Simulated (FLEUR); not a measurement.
# Magnetic state of CoTe from several starts, part 2 of 3

Aim: find out whether CoTe carries moments, and which collinear order costs least.

FLEUR MaX-R8.1; LDA (VWN) with U = 3.5 eV on Co d; all-electron FLAPW, Dirac cores, scalar-relativistic bands.

So far, largest spin moment in the muffin-tin sphere (μB): step 2 (run 1 (ferro ++)) 1.36.

The database entry behind the starting cell differs from later determinations by our own check (0.1 to 0.3 % short, probably kX units), so it need not match the best structure at ambient conditions.

### Step 3. Run 2 (antiferro q=(0,1/2,0) +--+)

Another pattern of signs weighs the neighbour shells otherwise.

The cell is doubled to 8 atoms to hold this order. The mesh is halved along the doubled vector, so that both cells sample the same points. The k list default-1 (kpts.xml, not shown) is a Γ-centred 6×3×6 mesh.

inp.xml reads:

```
<?xml version="1.0" encoding="UTF-8" standalone="no"?>
<fleurInput fleurInputVersion="0.39">
   <comment>
      CoTe
   </comment>
   <calculationSetup>
      <cutoffs Kmax="3.6" Gmax="10.8" GmaxXC="10.8" numbands="0"/>
      <scfLoop itmax="130" minDistance="0.0001" maxIterBroyd="15" imix="Anderson" alpha="0.05" precondParam="0.0" spinf="2.0" sdNocoIR="T"/>
      <coreElectrons ctail="T" frcor="F" kcrel="0" coretail_lmax="0"/>
      <xcFunctional name="vwn" relativisticCorrections="F"/>
      <magnetism jspins="2"/>
      <soc l_soc="F" theta="0.0" phi="0.0" spav="F"/>
      <expertModes spex="0" secvar="F"/>
      <geometryOptimization l_f="F" forcealpha="1.0" forcemix="BFGS" epsdisp="0.00001" epsforce="0.00001"/>
      <ldaU l_linMix="F" mixParam="0.05" spinf="1.0"/>
   </calculationSetup>
   <cell>
      <bzIntegration valenceElectrons="132.0" mode="hist" fermiSmearingEnergy="0.00293995">
         <kPointListSelection listName="default-1"/>
         <xi:include xmlns:xi="http://www.w3.org/2001/XInclude" href="kpts.xml"> </xi:include>
      </bzIntegration>
      <xi:include xmlns:xi="http://www.w3.org/2001/XInclude" href="sym.xml"> </xi:include>
      <bulkLattice scale="1.0">
         <bravaisMatrix>
            <row-1>    7.3434757201955998     0.0000000000000000     0.0000000000000000</row-1>
            <row-2>   -7.3434757201955998    12.7192730515033130     0.0000000000000000</row-2>
            <row-3>    0.0000000000000000     0.0000000000000000    10.1289320278560009</row-3>
         </bravaisMatrix>
      </bulkLattice>
   </cell>
   <atomSpecies>
      <species name="Cobalt (Co3.000" element="Co" atomicNumber="27">
         <mtSphere radius="2.41" gridPoints="797" logIncrement="0.015"/>
         <atomicCutoffs lmax="10" lnonsphr="8"/>
         <electronConfig flipSpins="F">
            <coreConfig>(1s1/2) (2s1/2) (2p1/2) (2p3/2)</coreConfig>
            <valenceConfig>(3s1/2) (3p1/2) (3p3/2) (4s1/2) (3d3/2) (3d5/2)</valenceConfig>
            <stateOccupation state="(3d3/2)" spinUp="2.0" spinDown="0.8"/>
            <stateOccupation state="(3d5/2)" spinUp="3.0" spinDown="1.2"/>
         </electronConfig>
         <energyParameters s="4" p="4" d="3" f="4"/>
         <ldaU l="2" U="3.5" J="0.0" l_amf="F"/>
         <lo type="SCLO" l="0" n="3" eDeriv="0"/>
         <lo type="SCLO" l="1" n="3" eDeriv="0"/>
      </species>
      <species name="Cobalt (Co-3.000" element="Co" atomicNumber="27">
         <mtSphere radius="2.41" gridPoints="797" logIncrement="0.015"/>
         <atomicCutoffs lmax="10" lnonsphr="8"/>
         <electronConfig flipSpins="F">
            <coreConfig>(1s1/2) (2s1/2) (2p1/2) (2p3/2)</coreConfig>
            <valenceConfig>(3s1/2) (3p1/2) (3p3/2) (4s1/2) (3d3/2) (3d5/2)</valenceConfig>
            <stateOccupation state="(3d3/2)" spinUp="0.8" spinDown="2.0"/>
            <stateOccupation state="(3d5/2)" spinUp="1.2" spinDown="3.0"/>
         </electronConfig>
         <energyParameters s="4" p="4" d="3" f="4"/>
         <ldaU l="2" U="3.5" J="0.0" l_amf="F"/>
         <lo type="SCLO" l="0" n="3" eDeriv="0"/>
         <lo type="SCLO" l="1" n="3" eDeriv="0"/>
      </species>
      <species name="Tellurium (Te)" element="Te" atomicNumber="52">
         <mtSphere radius="2.41" gridPoints="797" logIncrement="0.016"/>
         <atomicCutoffs lmax="10" lnonsphr="8"/>
         <electronConfig flipSpins="F">
            <coreConfig>(1s1/2) (2s1/2) (2p1/2) (2p3/2) (3s1/2) (3p1/2) (3p3/2) (4s1/2) (3d3/2) (3d5/2) (4p1/2) (4p3/2)</coreConfig>
            <valenceConfig>(5s1/2) (4d3/2) (4d5/2) (5p1/2) (5p3/2)</valenceConfig>
            <stateOccupation state="(5p1/2)" spinUp="0.666667" spinDown="0.666667"/>
            <stateOccupation state="(5p3/2)" spinUp="1.333333" spinDown="1.333333"/>
         </electronConfig>
         <energyParameters s="5" p="5" d="5" f="4"/>
         <lo type="SCLO" l="2" n="4" eDeriv="0"/>
      </species>
   </atomSpecies>
   <atomGroups>
      <atomGroup species="Cobalt (Co3.000">
         <relPos label="                   1">.0000000000 .0000000000 .0000000000</relPos>
         <relPos label="                   4">.0000000000 1.000/2.000 1.000/2.000</relPos>
         <force calculate="T" relaxXYZ="TTT"/>
      </atomGroup>
      <atomGroup species="Cobalt (Co-3.000">
         <relPos label="                   2">.0000000000 1.000/2.000 .0000000000</relPos>
         <relPos label="                   3">.0000000000 .0000000000 1.000/2.000</relPos>
         <force calculate="T" relaxXYZ="TTT"/>
      </atomGroup>
      <atomGroup species="Tellurium (Te)">
         <relPos label="                   5">1.000/3.000 1.000/3.000 1.000/4.000</relPos>
         <relPos label="                   6">1.000/3.000 -1.000/6.000 1.000/4.000</relPos>
         <relPos label="                   7">-1.000/3.000 1.000/6.000 -1.000/4.000</relPos>
         <relPos label="                   8">-1.000/3.000 -1.000/3.000 -1.000/4.000</relPos>
         <force calculate="T" relaxXYZ="TTT"/>
      </atomGroup>
   </atomGroups>
   <output dos="F" band="F" slice="F">
      <bandDOS minEnergy="-.5*Htr" maxEnergy="0.5*Htr" sigma="0.015" storeEVData="T"/>
      <plotting iplot="0" polar="F">
         <plot TwoD="T" vec1="  1.0  0.0  0.0" vec2="  0.0  1.0  0.0" vec3="  0.0  0.0  1.0" zero="  0.0  0.0  0.0" file="plot"/>
      </plotting>
      <moessbauerParams electricFieldGradient="F" isomerShift="F" coreHyperfine="F" valenceHyperfine="F"/>
   </output>
</fleurInput>
```

crystal.txt reads:

```
CoTe
&input film=F cartesian=F /
3.88600000000  0.00000000000  0.00000000000
-3.88600000000  6.73074943820  0.00000000000
0.00000000000  0.00000000000  5.36000000000
1.8897261246
1.0 1.0 1.0

8
27 0.00000000000  0.00000000000  0.00000000000 : 3.000
27 0.00000000000  0.50000000000  0.00000000000 : -3.000
27 0.00000000000  0.00000000000  0.50000000000 : -3.000
27 0.00000000000  0.50000000000  0.50000000000 : 3.000
52 0.33333333338  0.33333333338  0.25000000000
52 0.33333333338  0.83333333338  0.25000000000
52 0.66666666662  0.16666666662  0.75000000000
52 0.66666666662  0.66666666662  0.75000000000

&kpt div1=6 div2=3 div3=6 gamma=T /
```

On the command line:

```sh
$ OMP_NUM_THREADS=1 inpgen -f crystal.txt > inpgen.log  # inp.xml is then edited as shown
$ OMP_NUM_THREADS=1 mpirun -n 4 fleur_MPI > fleur.log
```

The log of the run:

```text
[banner, memory and clock lines left out]
Welcome to FLEUR        (www.flapw.de)
      MaX-Release 8.1          (www.max-centre.eu)

 ========== k-point set info ==========
 Selected k-point list: default-1
 k-point list type: mesh
 6 x 3 x 6
 Number of k points: 40

 ------------Calculation Setup---------------------------
 Number of PE/node        :            4
 Number of OMP-threads    :            1
 k-points in parallel     :            4
 pe's per k-point         :            1
 No of k-point loops      :           10
 Eigenvalue solver        :       lapack
 Number of basis functions:          856
 Approximate size of matrices (H+S) per k-point:         0.011 GB
 no density matrix found ... skipping LDA+U
 Reset of history
 Iteration:     1   Distance:      42.57100307 me/bohr^3
 Iteration:     2   Distance:      38.46209770 me/bohr^3
 Iteration:     3   Distance:      33.05007128 me/bohr^3
 Iteration:     4   Distance:      26.62153947 me/bohr^3
 Iteration:     5   Distance:      16.99699898 me/bohr^3
 Iteration:     6   Distance:       6.20507809 me/bohr^3
 Iteration:     7   Distance:       3.50925383 me/bohr^3
 Iteration:     8   Distance:       1.61974993 me/bohr^3
 Iteration:     9   Distance:       0.95705007 me/bohr^3
 Iteration:    10   Distance:       1.00388765 me/bohr^3
[... 15 iterations left out ...]
 Iteration:    26   Distance:       0.00245823 me/bohr^3
 Iteration:    27   Distance:       0.00148266 me/bohr^3
 Iteration:    28   Distance:       0.00133441 me/bohr^3
 Iteration:    29   Distance:       0.00048585 me/bohr^3
 Iteration:    30   Distance:       0.00036018 me/bohr^3
 Iteration:    31   Distance:       0.00033019 me/bohr^3
 Iteration:    32   Distance:       0.00026232 me/bohr^3
 Iteration:    33   Distance:       0.00021707 me/bohr^3
 Iteration:    34   Distance:       0.00012973 me/bohr^3
 Iteration:    35   Distance:       0.00007071 me/bohr^3

 ********************************************************************
 Run finished successfully
 Stop message:
   all done
 ********************************************************************

--- out.xml (last complete iteration) ---
<iteration numberForCurrentRun="   35" overallNumber="   35">
         [... left out ...]
         <bandgap value="0.0093525638" units="eV"/>
         <sumValenceSingleParticleEnergies value="-93.7860849206" units="Htr"/>
         <FermiEnergy value="0.3637644650" units="Htr"/>
         <valenceDensity>
            <mtCharges spin="1">
               <mtCharge atomType="1" total="8.9048700" s="1.2023580" p="3.2198114" d="4.4656011" f="0.0140750"/>
               <mtCharge atomType="2" total="7.5141618" s="1.1894436" p="3.2181498" d="3.0891750" f="0.0140736"/>
               <mtCharge atomType="3" total="6.7368911" s="0.6894025" p="1.0067664" d="5.0230735" f="0.0144200"/>
            </mtCharges>
            <mtCharges spin="2">
               <mtCharge atomType="1" total="7.5141613" s="1.1894436" p="3.2181498" d="3.0891746" f="0.0140736"/>
               <mtCharge atomType="2" total="8.9048702" s="1.2023580" p="3.2198114" d="4.4656014" f="0.0140750"/>
               <mtCharge atomType="3" total="6.7368911" s="0.6894025" p="1.0067664" d="5.0230735" f="0.0144200"/>
            </mtCharges>
            <spinDependentCharge spin="1" total="66.0000000" interstitial="6.2143723" mtSpheres="59.7856277"/>
            <spinDependentCharge spin="2" total="66.0000000" interstitial="6.2143724" mtSpheres="59.7856276"/>
            <totalCharge value="132.0000000000"/>
         </valenceDensity>
         [... left out ...]
         <magneticMomentsInMTSpheres units="muBohr">
            <globalMagMoment atomType="1" vec="0.00000   0.00000   1.39071"/>
            <localMagMoment atomType="1" vec="0.00000   0.00000   1.39071"/>
            <globalMagMoment atomType="2" vec="0.00000   0.00000  -1.39071"/>
            <localMagMoment atomType="2" vec="0.00000   0.00000  -1.39071"/>
            <globalMagMoment atomType="3" vec="0.00000   0.00000   0.00000"/>
            <localMagMoment atomType="3" vec="0.00000   0.00000   0.00000"/>
         </magneticMomentsInMTSpheres>
         [... left out ...]
         <totalEnergy value="   -32729.5455452014" units="Htr">
            <sumOfEigenvalues value="   -19669.0427506504">
               <coreElectrons value="-19575.2566657298"/>
               <valenceElectrons value="-93.7860849206"/>
            </sumOfEigenvalues>
            <densityCoulombPotentialIntegral value="-52824.8033490965"/>
            <densityEffectivePotentialIntegral value="-54033.7678450811"/>
            <chargeDenXCDenIntegral value="-912.0043557453"/>
            <FockExchangeEnergyValence value="0.0000000000"/>
            <FockExchangeEnergyCore value="0.0000000000"/>
         [... left out ...]
            <dftUCorrection value="-1.6184799939"/>
            <tkbTimesEntropy value="0.0019697195"/>
            <freeEnergy value="-32729.5475149209"/>
            <extrapolationTo0K value="-32729.5465300612"/>
         </totalEnergy>
         [... left out ...]
         <ldaUDensityMatrixConvergence>
            <distance spin="1" distance="0.000010"/>
            <distance spin="2" distance="0.000010"/>
         </ldaUDensityMatrixConvergence>
         <densityConvergence units="me/bohr^3">
            <chargeDensity spin="1" distance="0.0000462410"/>
            <chargeDensity spin="2" distance="0.0000451378"/>
            <overallChargeDensity distance="0.0000707116"/>
            <spinDensity distance="0.0000578893"/>
         </densityConvergence>
      </iteration>
```

Elapsed: 4.9 min, on 4 MPI ranks of Intel Xeon 6975P-C (Granite Rapids), shared host; peak memory 0.74 GiB; 19 min of CPU time.

Spin moment in the muffin-tin sphere by atom:

```csv
atom,spin moment in the muffin-tin sphere (μB)
Co1,1.39
Co2,-1.39
Co3,-1.39
Co4,1.39
Te5,0.00
Te6,0.00
Te7,0.00
Te8,0.00
```

Read from the output:

| Item | Value |
| --- | --- |
| free energy | -890616.3591 eV |
| program's band gap on this mesh (in a metal only a level spacing) | 0.009353 eV |
| magnetization | 0 μB |
| final state | antiferromagnetic |

It lies 11.8 meV a seeded atom under the first start, and its largest moment is 1.39 μB against 1.36 μB.

### Step 4. Order 3, typed as antiferro q=(0,1/2,1/2) +-+-

Reversing part of the moments tests the sign of the couplings between them.

This order needs a doubled cell of 8 atoms. The mesh is halved along the doubled vector, so that both cells sample the same points.

inp.xml, as its differences from that of step 3:

```diff
@@ -26,3 +26,3 @@
             <row-2>   -7.3434757201955998    12.7192730515033130     0.0000000000000000</row-2>
-            <row-3>    0.0000000000000000     0.0000000000000000    10.1289320278560009</row-3>
+            <row-3>   -3.6717378600977999     6.3596365257516565    10.1289320278560009</row-3>
          </bravaisMatrix>
@@ -75,3 +75,3 @@
          <relPos label="                   1">.0000000000 .0000000000 .0000000000</relPos>
-         <relPos label="                   4">.0000000000 1.000/2.000 1.000/2.000</relPos>
+         <relPos label="                   3">.0000000000 -1.000/4.000 1.000/2.000</relPos>
          <force calculate="T" relaxXYZ="TTT"/>
@@ -80,3 +80,3 @@
          <relPos label="                   2">.0000000000 1.000/2.000 .0000000000</relPos>
-         <relPos label="                   3">.0000000000 .0000000000 1.000/2.000</relPos>
+         <relPos label="                   4">.0000000000 1.000/4.000 1.000/2.000</relPos>
          <force calculate="T" relaxXYZ="TTT"/>
@@ -84,6 +84,12 @@
       <atomGroup species="Tellurium (Te)">
-         <relPos label="                   5">1.000/3.000 1.000/3.000 1.000/4.000</relPos>
-         <relPos label="                   6">1.000/3.000 -1.000/6.000 1.000/4.000</relPos>
-         <relPos label="                   7">-1.000/3.000 1.000/6.000 -1.000/4.000</relPos>
-         <relPos label="                   8">-1.000/3.000 -1.000/3.000 -1.000/4.000</relPos>
+         <relPos label="                   5">1.000/3.000 5.000/24.000 1.000/4.000</relPos>
+         <force calculate="T" relaxXYZ="TTT"/>
+      </atomGroup>
+      <atomGroup species="Tellurium (Te)">
+         <relPos label="                   6">1.000/3.000 -7.000/24.000 1.000/4.000</relPos>
+         <force calculate="T" relaxXYZ="TTT"/>
+      </atomGroup>
+      <atomGroup species="Tellurium (Te)">
+         <relPos label="                   7">-1.000/3.000 -5.000/24.000 -1.000/4.000</relPos>
+         <relPos label="                   8">-1.000/3.000 7.000/24.000 -1.000/4.000</relPos>
          <force calculate="T" relaxXYZ="TTT"/>
```

crystal.txt reads:

```
CoTe
&input film=F cartesian=F /
3.88600000000  0.00000000000  0.00000000000
-3.88600000000  6.73074943820  0.00000000000
-1.94300000000  3.36537471910  5.36000000000
1.8897261246
1.0 1.0 1.0

8
27 0.00000000000  0.00000000000  0.00000000000 : 3.000
27 0.00000000000  0.50000000000  0.00000000000 : -3.000
27 0.00000000000  0.75000000000  0.50000000000 : 3.000
27 0.00000000000  0.25000000000  0.50000000000 : -3.000
52 0.33333333330  0.20833333330  0.25000000000
52 0.33333333330  0.70833333330  0.25000000000
52 0.66666666660  0.79166666660  0.75000000000
52 0.66666666660  0.29166666660  0.75000000000

&kpt div1=6 div2=3 div3=6 gamma=T /
```

The log of the run:

```text
[banner, memory and clock lines left out]
Welcome to FLEUR        (www.flapw.de)
      MaX-Release 8.1          (www.max-centre.eu)

 ========== k-point set info ==========
 Selected k-point list: default-1
 k-point list type: mesh
 6 x 3 x 6
 Number of k points: 40

 [... set-up left out ...]
 no density matrix found ... skipping LDA+U
 Reset of history
 Iteration:     1   Distance:      43.01755682 me/bohr^3
 Iteration:     2   Distance:      39.26126181 me/bohr^3
 Iteration:     3   Distance:      33.39591405 me/bohr^3
 Iteration:     4   Distance:      26.22367562 me/bohr^3
[...]
[... left out ...]
            <freeEnergy value="-32729.5416861077"/>
            <extrapolationTo0K value="-32729.5403450459"/>
         </totalEnergy>
         [... left out ...]
         <ldaUDensityMatrixConvergence>
            <distance spin="1" distance="0.000012"/>
            <distance spin="2" distance="0.000012"/>
         </ldaUDensityMatrixConvergence>
         <densityConvergence units="me/bohr^3">
            <chargeDensity spin="1" distance="0.0000614546"/>
            <chargeDensity spin="2" distance="0.0000649287"/>
            <overallChargeDensity distance="0.0000861053"/>
            <spinDensity distance="0.0000925780"/>
         </densityConvergence>
      </iteration>
```

Elapsed: 13 min, on 4 MPI ranks; peak memory 1.2 GiB.

Spin moment in the muffin-tin sphere by atom:

| atom | spin moment in the muffin-tin sphere (μB) |
| --- | --- |
| Co1 | 1.39 |
| Co2 | -1.39 |
| Co3 | 1.39 |
| Co4 | -1.39 |
| Te5 | 0.08 |
| Te6 | -0.08 |
| Te7 | 0.00 |
| Te8 | 0.00 |

Numbers from this step:

```yaml
free_energy: -890616.2005 eV
program_s_band_gap_on_this_mesh_in_a_metal_only_a_level_spacing: 0.001626 eV
magnetization: 0 μB
final_state: antiferromagnetic
```

It lies 27.9 meV a seeded atom over the first start, and its largest moment is 1.39 μB against 1.36 μB.

### Step 5. Ranking

Free energies are divided by the number of seeded atoms, so that cells of unlike size compare. Wavevectors q in the names are fractions of the primitive cell's reciprocal vectors.

Orders:

```
                       start                                  final state  typed order kept  energy over the lowest (meV a seeded atom)  largest sphere moment (μB)  net moment (μB a primitive cell)  mesh matched  CPU time (s)
                    ferro ++  ferromagnetic, with opposed induced moments               yes                                       11.78                       1.359                             2.388           yes         128.8
  antiferro q=(0,1/2,0) +--+                            antiferromagnetic               yes                                           0                       1.391                                 0           yes          1168
antiferro q=(0,1/2,1/2) +-+-                            antiferromagnetic               yes                                       39.65                        1.39                                 0           yes          3144
```

(Part 2 of 3 ends here.)

[Logs and program files are shortened in this print: banners, set-up blocks, solver, clock and traceback lines can be left out without a mark of their own.]

[Logs are printed without paths, hosts, clocks, repeated set-up lines and the standing remarks that a program may print on its own settings, such as how far it seeks lower states.]

[Hosts, paths, dates, database ids (printed as entryN), source tags and the programs' standing remarks are cut or masked in the printed files.]

[Where a cell is said to come from a database of computed structures, the database is the Materials Project.]
